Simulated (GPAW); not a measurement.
# RbBr (Fm-3m): changed settings of a GW run in GPAW

Aim: change inputs of a GW run on RbBr (Fm-3m) and see what moves.

Method: PBE and many-body steps on it, plane waves, in GPAW 26.7.0.

The database entry behind the starting cell differs from later determinations by our own check (about 0.5 % short), so it need not match the best structure at ambient conditions.

### Step 1. Starting point

The structure is cubic, space group Fm-3m (No. 225). Conventional cell: a = 6.854 Å, b = 6.854 Å, c = 6.854 Å, α = 90.00°, β = 90.00°, γ = 90.00°. Nearest to Rb lie 6 Br at 3.43 Å. Nearest to Br lie 6 Rb at 3.43 Å. Farther neighbours and most contacts between anions are not listed.

Structure file:

```
Rb Br
1.0
     0.00000    3.42700    3.42700
     3.42700    0.00000    3.42700
     3.42700    3.42700    0.00000
Rb Br
1 1
Direct
  0.00000 0.00000 0.00000
  0.50000 0.50000 0.50000
```

The cell and positions come from the Crystallography Open Database and are kept as given unless a step says otherwise.

### Step 2. Base

This step: GPAW 26.7.0; G0W0 on PBE, plane waves, PAW.

Now the one-shot GW correction: screening in the RPA, then the self-energy of the levels asked for.

Input file run.py:

```python
import json
import numpy as np
from gpaw.mpi import world
from gpaw.response.g0w0 import G0W0

gw = G0W0('full.gpw',
    filename='gw',
    kpts=[0],
    bands=(6, 10),
    ecut=80,
    nbands=130,
    integrate_gamma='WS',
    mpa={'npoles': 4, 'wrange': [0, 40], 'varpi': 20.0, 'eta0': 0.01, 'eta_rest': 1.0, 'alpha': 1})
gw.calculate()
res = {mode: {k: v for k, v in r.items() if k != 'sigma_eskwn'}
       for mode, r in gw.all_results.items()}

if world.rank == 0:
    with open('result.json', 'w') as f:
        json.dump(res, f, default=lambda x: x.tolist())
```

Started as:

```sh
> mpirun -n 4 gpaw python run.py
```

Numbers of over 12 decimals in the logs are rounded to 6 here.

The program printed:

```text
Using integrator: PointIntegrator
FrequencyGridDescriptor(from 0.000+0.010j to 40.000+20.000j eV, 8 points)
Nonperiodic BCs:  [False False False]
Using integrator: PointIntegrator
FrequencyGridDescriptor(from 0.000+0.010j to 40.000+20.000j eV, 8 points)
Nonperiodic BCs:  [False False False]
  ___  _ _ _
 |   || | | |
 | | || | | |
 |__ ||_____|
 |___|

BZ k-points: Symmetries present (total): 48

  [... matrices ...]
64 k-points: 4 x 4 x 4 Monkhorst-Pack grid + [1/8,1/8,1/8]
8 k-points in the irreducible part of the Brillouin zone
       k-points in crystal coordinates                weights
   0:     0.00000000    0.00000000    0.00000000          1/64
   1:     0.25000000    0.25000000    0.00000000          6/64
   2:     0.25000000    0.25000000    0.25000000          8/64
   3:     0.50000000    0.25000000   -0.25000000          6/64
   4:     0.50000000    0.25000000    0.25000000         12/64
   5:     0.50000000    0.50000000    0.00000000          3/64
   6:     0.50000000    0.50000000    0.25000000         24/64
   7:     0.50000000    0.50000000    0.50000000          4/64

Distributing spins, k-points and bands (1 x 1 x 4) over 4 processes
Number of blocks: 1

Quasi particle states:
k-points (IBZ indices): [0]
Band range: (6, 10)
  [... matrices ...]
Computational parameters:
Plane wave cut-off: 80 eV
Number of bands: 130
Coulomb cutoff: None
Broadening: 0.1 eV

fxc modes: GW
Kernel: RPA
Using multipole approximation:
  Number of poles: 4
  Energy range: Re(E[-1]) = 1.470 Hartree
  Imaginary range: Im(E[-1]) = 0.735 Hartree
  Imaginary shift: Im(E[1]) = 0.037 Hartree
  Imaginary Origin shift: Im(E[0])= 0.000 Hartree
Summing all q:

Calculating screened Coulomb potential
No Coulomb truncation
FrequencyGridDescriptor(from 0.000+0.010j to 40.000+20.000j eV, 8 points)
Removing empty qpoint cache files...

Calculating chi0 body with:
    Ground state adapter containing:
    Number of spins: 1
    Number of kpoints: 64
    Number of irreducible kpoints: 8
    Number of completely occupied states: 8
    Number of partially occupied states: 8
    Occupied states memory: 1.6875 M / cpu

    Linear response parametrization:
    q_c: [0.0, 0.0, 0.0]
    Number of frequency points: 8
    Planewave cutoff: 80.0
    Number of bands: 130
    Number of planewaves: 137
    Broadening (eta): 1e-06
    comm.size: 4
    kncomm.size: 4
    blockcomm.size: 1

    Memory estimate of potentially large arrays:
        chi0_wGG: 2.291138 M / cpu
Integrating chi0 body.

Symmetries of q_c:
    Direct symmetries (Uq -> q): 48
    Indirect symmetries (TUq -> q): 0
In total 48 allowed symmetries.

  [... matrices ...]
8 groups of equivalent kpoints. 87.5% reduction.

Integral kind: response function
Integrating chi0 head and wings.

Symmetries of q_c:
    Direct symmetries (Uq -> q): 48
    Indirect symmetries (TUq -> q): 0
In total 48 allowed symmetries.

  [... matrices ...]
8 groups of equivalent kpoints. 87.5% reduction.

Integral kind: response function wings

Calculating chi0 body with:
    Ground state adapter containing:
    Number of spins: 1
    Number of kpoints: 64
    Number of irreducible kpoints: 8
    Number of completely occupied states: 8
    Number of partially occupied states: 8
    Occupied states memory: 1.6875 M / cpu

    Linear response parametrization:
[... the further q-points ...]

Results:
f:      Occupation numbers
eps:     KS-eigenvalues [eV]
vxc:     KS vxc [eV]
exx:     Exact exchange [eV]
sigma:   Self-energies [eV]
dsigma:  Self-energy derivatives
Z:       Renormalization factors
qp:      QP-energies [eV]

k-point 0 (0): (0.000, 0.000, 0.000)                GW
band       f     eps     vxc     exx   sigma  dsigma       Z      qp
                                                                   GW
   6   1.000  -0.082 -15.451 -19.335   1.796  -0.238   0.808  -1.770
   7   1.000  -0.082 -15.451 -19.335   1.796  -0.238   0.808  -1.770
   8   0.000   4.286  -7.670  -4.190  -2.761  -0.154   0.866   4.908
   9   0.000   7.203  -7.950  -3.803  -2.874  -0.164   0.859   8.296
```

The job ended after 36 s (4 MPI ranks of Arm Neoverse V1, shared host; peak memory 1.1 GiB; 2.4 min of CPU time).

This step gave:

```
G0W0 gap on the points computed              : 6.678 eV
least direct G0W0 gap on the computed points : 6.678 eV
Z at the valence top                         : 0.8078
Z at the conduction bottom                   : 0.8664
starting gap on the mesh                     : 4.368 eV
k of the valence top                         : 0, 0, 0
k of the conduction bottom                   : 0, 0, 0
```

The gap on the mesh goes from 4.37 eV to 6.68 eV, a correction of +2.31 eV.

### Step 3. Number of poles

run.py, as its differences from that of step 2:

```diff
@@ -12,3 +12,3 @@
     integrate_gamma='WS',
-    mpa={'npoles': 4, 'wrange': [0, 40], 'varpi': 20.0, 'eta0': 0.01, 'eta_rest': 1.0, 'alpha': 1})
+    mpa={'npoles': 6, 'wrange': [0, 60], 'varpi': 20.0, 'eta0': 0.01, 'eta_rest': 1.0, 'alpha': 1})
 gw.calculate()
```

Started as:

```sh
> mpirun -n 4 gpaw python run.py
```

The program printed:

```text
Using integrator: PointIntegrator
FrequencyGridDescriptor(from 0.000+0.010j to 60.000+20.000j eV, 12 points)
Nonperiodic BCs:  [False False False]
Using integrator: PointIntegrator
FrequencyGridDescriptor(from 0.000+0.010j to 60.000+20.000j eV, 12 points)
Nonperiodic BCs:  [False False False]
  ___  _ _ _
 |   || | | |
 | | || | | |
 |__ ||_____|
 |___|

BZ k-points: Symmetries present (total): 48

  [... matrices ...]
64 k-points: 4 x 4 x 4 Monkhorst-Pack grid + [1/8,1/8,1/8]
8 k-points in the irreducible part of the Brillouin zone
       k-points in crystal coordinates                weights
   0:     0.00000000    0.00000000    0.00000000          1/64
   1:     0.25000000    0.25000000    0.00000000          6/64
   2:     0.25000000    0.25000000    0.25000000          8/64
[...]
6:     0.50000000    0.50000000    0.25000000         24/64
   7:     0.50000000    0.50000000    0.50000000          4/64

Distributing spins, k-points and bands (1 x 1 x 4) over 4 processes
Number of blocks: 1

Quasi particle states:
k-points (IBZ indices): [0]
Band range: (6, 10)
  [... matrices ...]
Computational parameters:
Plane wave cut-off: 80 eV
Number of bands: 130
Coulomb cutoff: None
Broadening: 0.1 eV

fxc modes: GW
Kernel: RPA
Using multipole approximation:
  Number of poles: 6
  Energy range: Re(E[-1]) = 2.205 Hartree
  Imaginary range: Im(E[-1]) = 0.735 Hartree
  Imaginary shift: Im(E[1]) = 0.037 Hartree
  Imaginary Origin shift: Im(E[0])= 0.000 Hartree
Summing all q:

Calculating screened Coulomb potential
No Coulomb truncation
FrequencyGridDescriptor(from 0.000+0.010j to 60.000+20.000j eV, 12 points)
Removing empty qpoint cache files...

Calculating chi0 body with:
    Ground state adapter containing:
    Number of spins: 1
    Number of kpoints: 64
    Number of irreducible kpoints: 8
    Number of completely occupied states: 8
    Number of partially occupied states: 8
    Occupied states memory: 1.6875 M / cpu

    Linear response parametrization:
    q_c: [0.0, 0.0, 0.0]
    Number of frequency points: 12
    Planewave cutoff: 80.0
    Number of bands: 130
    Number of planewaves: 137
    Broadening (eta): 1e-06
    comm.size: 4
    kncomm.size: 4
    blockcomm.size: 1

    Memory estimate of potentially large arrays:
        chi0_wGG: 3.436707 M / cpu
Integrating chi0 body.

Symmetries of q_c:
    Direct symmetries (Uq -> q): 48
    Indirect symmetries (TUq -> q): 0
In total 48 allowed symmetries.

  [... matrices ...]
8 groups of equivalent kpoints. 87.5% reduction.

Integral kind: response function
Integrating chi0 head and wings.

Symmetries of q_c:
    Direct symmetries (Uq -> q): 48
    Indirect symmetries (TUq -> q): 0
In total 48 allowed symmetries.

  [... matrices ...]
8 groups of equivalent kpoints. 87.5% reduction.

Integral kind: response function wings

Calculating chi0 body with:
    Ground state adapter containing:
    Number of spins: 1
    Number of kpoints: 64
    Number of irreducible kpoints: 8
    Number of completely occupied states: 8
    Number of partially occupied states: 8
    Occupied states memory: 1.6875 M / cpu

    Linear response parametrization:
[... the further q-points ...]

Results:
f:      Occupation numbers
eps:     KS-eigenvalues [eV]
vxc:     KS vxc [eV]
exx:     Exact exchange [eV]
sigma:   Self-energies [eV]
dsigma:  Self-energy derivatives
Z:       Renormalization factors
qp:      QP-energies [eV]

k-point 0 (0): (0.000, 0.000, 0.000)                GW
band       f     eps     vxc     exx   sigma  dsigma       Z      qp
                                                                   GW
   6   1.000  -0.082 -15.451 -19.335   1.800  -0.242   0.805  -1.761
   7   1.000  -0.082 -15.451 -19.335   1.800  -0.242   0.805  -1.761
   8   0.000   4.286  -7.670  -4.190  -2.760  -0.159   0.863   4.907
   9   0.000   7.203  -7.950  -3.803  -2.867  -0.170   0.855   8.296
```

Run time: 45 s. Hardware: 4 MPI ranks; peak memory 1.2 GiB; 3 min of CPU time.

This step gave:

```yaml
g0w0_gap_on_the_points_computed: 6.667 eV
least_direct_g0w0_gap_on_the_computed_points: 6.667 eV
z_at_the_valence_top: 0.8049
z_at_the_conduction_bottom: 0.8628
starting_gap_on_the_mesh: 4.368 eV
k_of_the_valence_top: 0, 0, 0
k_of_the_conduction_bottom: 0, 0, 0
```

Against G0W0 in GPAW (4×4×4 mesh, 130 bands, screening to 80 eV, multipole), the gap moves by −0.011 eV.

### Step 4. Side by side

Times are wall times on 4 MPI ranks of Arm Neoverse V1, shared host, good to a factor of about two.

```
            run   mesh  bands  screening cutoff (eV)  DFT gap (eV)  gap on the mesh (eV)  direct (eV)  time
           base  4×4×4    130                     80         4.368                 6.678        6.678  36 s
number of poles  4×4×4    130                     80         4.368                 6.667        6.667  45 s
```

### Step 5. Summary of results

```yaml
base: 6.678 eV
number_of_poles: 6.667 eV
known_limits: not at the basis limit; no spin-orbit coupling
```

What this shows: Number of poles: −0.011 eV against base. Bands and cutoff are finite, so the gap is not at the basis limit. The miss can reach some tenths of an eV and take either sign; the mesh is an error of its own. These stock PAW sets were not made for GW; the filled d or f shell of Br lies in the frozen core, which bears on start and correction. In the G0W0 runs levels were corrected at 1 k point alone, so a gap called «on the mesh» is the least over those, and an edge elsewhere would be missed. The many-body steps are scalar-relativistic: spin-orbit coupling is not in them.

[Paths, hosts, dates, memory and timing lines, banners, echoed tables and standing remarks are left out of the program output.]

[Logs are printed without paths, hosts, clocks, repeated set-up lines and the standing remarks that a program may print on its own settings, such as how far it seeks lower states.]

[Runs of the session that timed out or met a known fault of the program may be left out.]

[Hosts, paths, dates, database ids (printed as entryN), source tags and the programs' standing remarks are cut or masked in the printed files.]
